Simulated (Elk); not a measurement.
## Fixed-spin-moment curve of VRu

Wanted: E(M) for VRu, to see how near it is to a magnetic instability.

Method: PBEsol; all-electron APW+lo, Dirac cores, scalar-relativistic bands, in Elk 11.2.3 (patched build).

Most raw output is cut from this account.

### 1. The structure

Symmetry: P4/mmm, No. 123, tetragonal system. The conventional cell has a = 2.944 Å, b = 2.944 Å, c = 3.126 Å, α = 90.00°, β = 90.00°, γ = 90.00°. Nearest to V lie 8 Ru at 2.60 Å. Nearest to Ru lie 8 V at 2.60 Å. Farther neighbours are not listed.

### 2. The free run

The free run shows where the moment settles by itself and gives the state from which the held runs start.

The last three numbers of an atom's line are a seed field in its sphere. It points against the wanted moment and shrinks by the factor reducebf each loop.

File elk.in:

```
tasks
  0

xctype
  22

rgkmax
  7.0

nempty
  12

swidth
  0.005

reducebf
  0.5

epsengy
  1e-05

maxscl
  120

lmaxi
  2

spinpol
  .true.

sppath
  './'

avec
  5.56335371090 0.00000000000 0.00000000000
  0.00000000000 5.56335371090 0.00000000000
  0.00000000000 0.00000000000 5.90728386558

atoms
  2
  'V.in'
  1
  0.5000000000 0.5000000000 0.5000000000   0.000000 0.000000 -0.075000
  'Ru.in'
  1
  0.0000000000 0.0000000000 0.0000000000   0.000000 0.000000 -0.075000

ngridk
  8 8 8
```

Started as:

```sh
$ OMP_NUM_THREADS=2 elk
```

Run time: 5.9 min. Hardware: 2 threads of Arm Neoverse V2, shared host; peak memory 0.15 GiB.

The moments died away, and this build then starts once more from a stronger push, within the same count of loops. That gave no lower state.

This step gave:

* final state: non-magnetic

After 55 cycles the seed has died away: no moment is left.

### 3. Moment fixed at 0 μB

Holding the total moment away from its free value maps the energy around and beyond the minimum.

A uniform field is adjusted until the total moment meets the target; the run goes on from the state before.

File elk.in:

```
tasks
  1

xctype
  22

rgkmax
  7.0

nempty
  12

swidth
  0.005

reducebf
  0.5

epsengy
  1e-05

maxscl
  120

lmaxi
  2

spinpol
  .true.

fsmtype
  1

momfix
  0.000000 0.000000 0.000000

taufsm
  0.02

sppath
  './'

avec
  5.56335371090 0.00000000000 0.00000000000
  0.00000000000 5.56335371090 0.00000000000
  0.00000000000 0.00000000000 5.90728386558

atoms
  2
  'V.in'
  1
  0.5000000000 0.5000000000 0.5000000000   0.000000 0.000000 -0.000075
  'Ru.in'
  1
  0.0000000000 0.0000000000 0.0000000000   0.000000 0.000000 -0.000075

ngridk
  8 8 8
```

Started as:

```sh
$ OMP_NUM_THREADS=2 elk
```

The job ended after 20 s (2 threads; peak memory 0.15 GiB).

Numbers from this step:

```
magnetization : 0 μB
```

Its energy is that of the free run within the threshold.

### 4. Moment fixed at 0.15 μB

elk.in: that of step 3 with these lines changed.

```diff
@@ -34,3 +34,3 @@
 momfix
-  0.000000 0.000000 0.000000
+  0.000000 0.000000 0.150000
```

Started as:

```sh
$ OMP_NUM_THREADS=2 elk
```

Run time: 2.7 min. Hardware: 2 threads; peak memory 0.15 GiB; 5.4 min of CPU time.

Numbers from this step:

| Property | Result |
| --- | --- |
| magnetization | 0.1500 μB |

It lies 0.739 meV a cell above the free run.

### 5. Moment fixed at 1.2 μB

elk.in: that of step 4 with these lines changed.

```diff
@@ -34,3 +34,3 @@
 momfix
-  0.000000 0.000000 0.150000
+  0.000000 0.000000 1.200000
```

Started as:

```sh
$ OMP_NUM_THREADS=2 elk
```

Elapsed: 3.8 min, on 2 threads; peak memory 0.15 GiB.

Numbers from this step:

```
magnetization : 1.2 μB
```

It lies 121 meV a cell above the free run.

### 6. E(M)

In all 9 moments were held (0, 0.15, 0.3, 0.45, 0.6, 0.75, 0.9, 1.05, 1.2 μB), each run going on from a saved state. The curve holds those that converged and the free run; sizes are given without sign.

Energy over the lowest against total spin moment:

| total spin moment (μB a cell) | energy over the lowest (meV a cell) |
| --- | --- |
| 0.000 | 0 |
| 0.150 | 0.739 |
| 0.300 | 2.81 |
| 0.450 | 7.78 |
| 0.600 | 15.3 |
| 0.750 | 27.9 |
| 0.900 | 46.5 |
| 1.050 | 76.0 |
| 1.200 | 121 |

Table of slope dE/dM read from the holding field by total spin moment:

| total spin moment (μB a cell) | slope dE/dM read from the holding field (meV/μB) |
| --- | --- |
| 0.000 | -0.0148 |
| 0.150 | 10.2 |
| 0.300 | 22.4 |
| 0.450 | 38.9 |
| 0.600 | 62.7 |
| 0.750 | 98.4 |
| 0.900 | 154 |
| 1.050 | 240 |
| 1.200 | 359 |

### 7. What came out

| Quantity | Value |
| --- | --- |
| lowest point | zero moment |
| E/M² at 0.30 μB | 31 meV/μB² |

The minimum lies at zero moment: the crystal stays non-magnetic, and the energy has risen by 121 meV at 1.2 μB. No other minimum shows on the points computed. Only the total moment is held, so opposed site moments can hide at small totals; the field's energy is not in the curve.

[Logs and program files are shortened in this print: banners, set-up blocks, solver, clock and traceback lines can be left out without a mark of their own.]

[Logs are printed without paths, hosts, clocks, repeated set-up lines and the standing remarks that a program may print on its own settings, such as how far it seeks lower states.]

[Hosts, paths, dates, database ids (printed as entryN), source tags and the programs' standing remarks are cut or masked in the printed files.]

[Where a cell is said to come from a database of computed structures, the database is the Materials Project.]
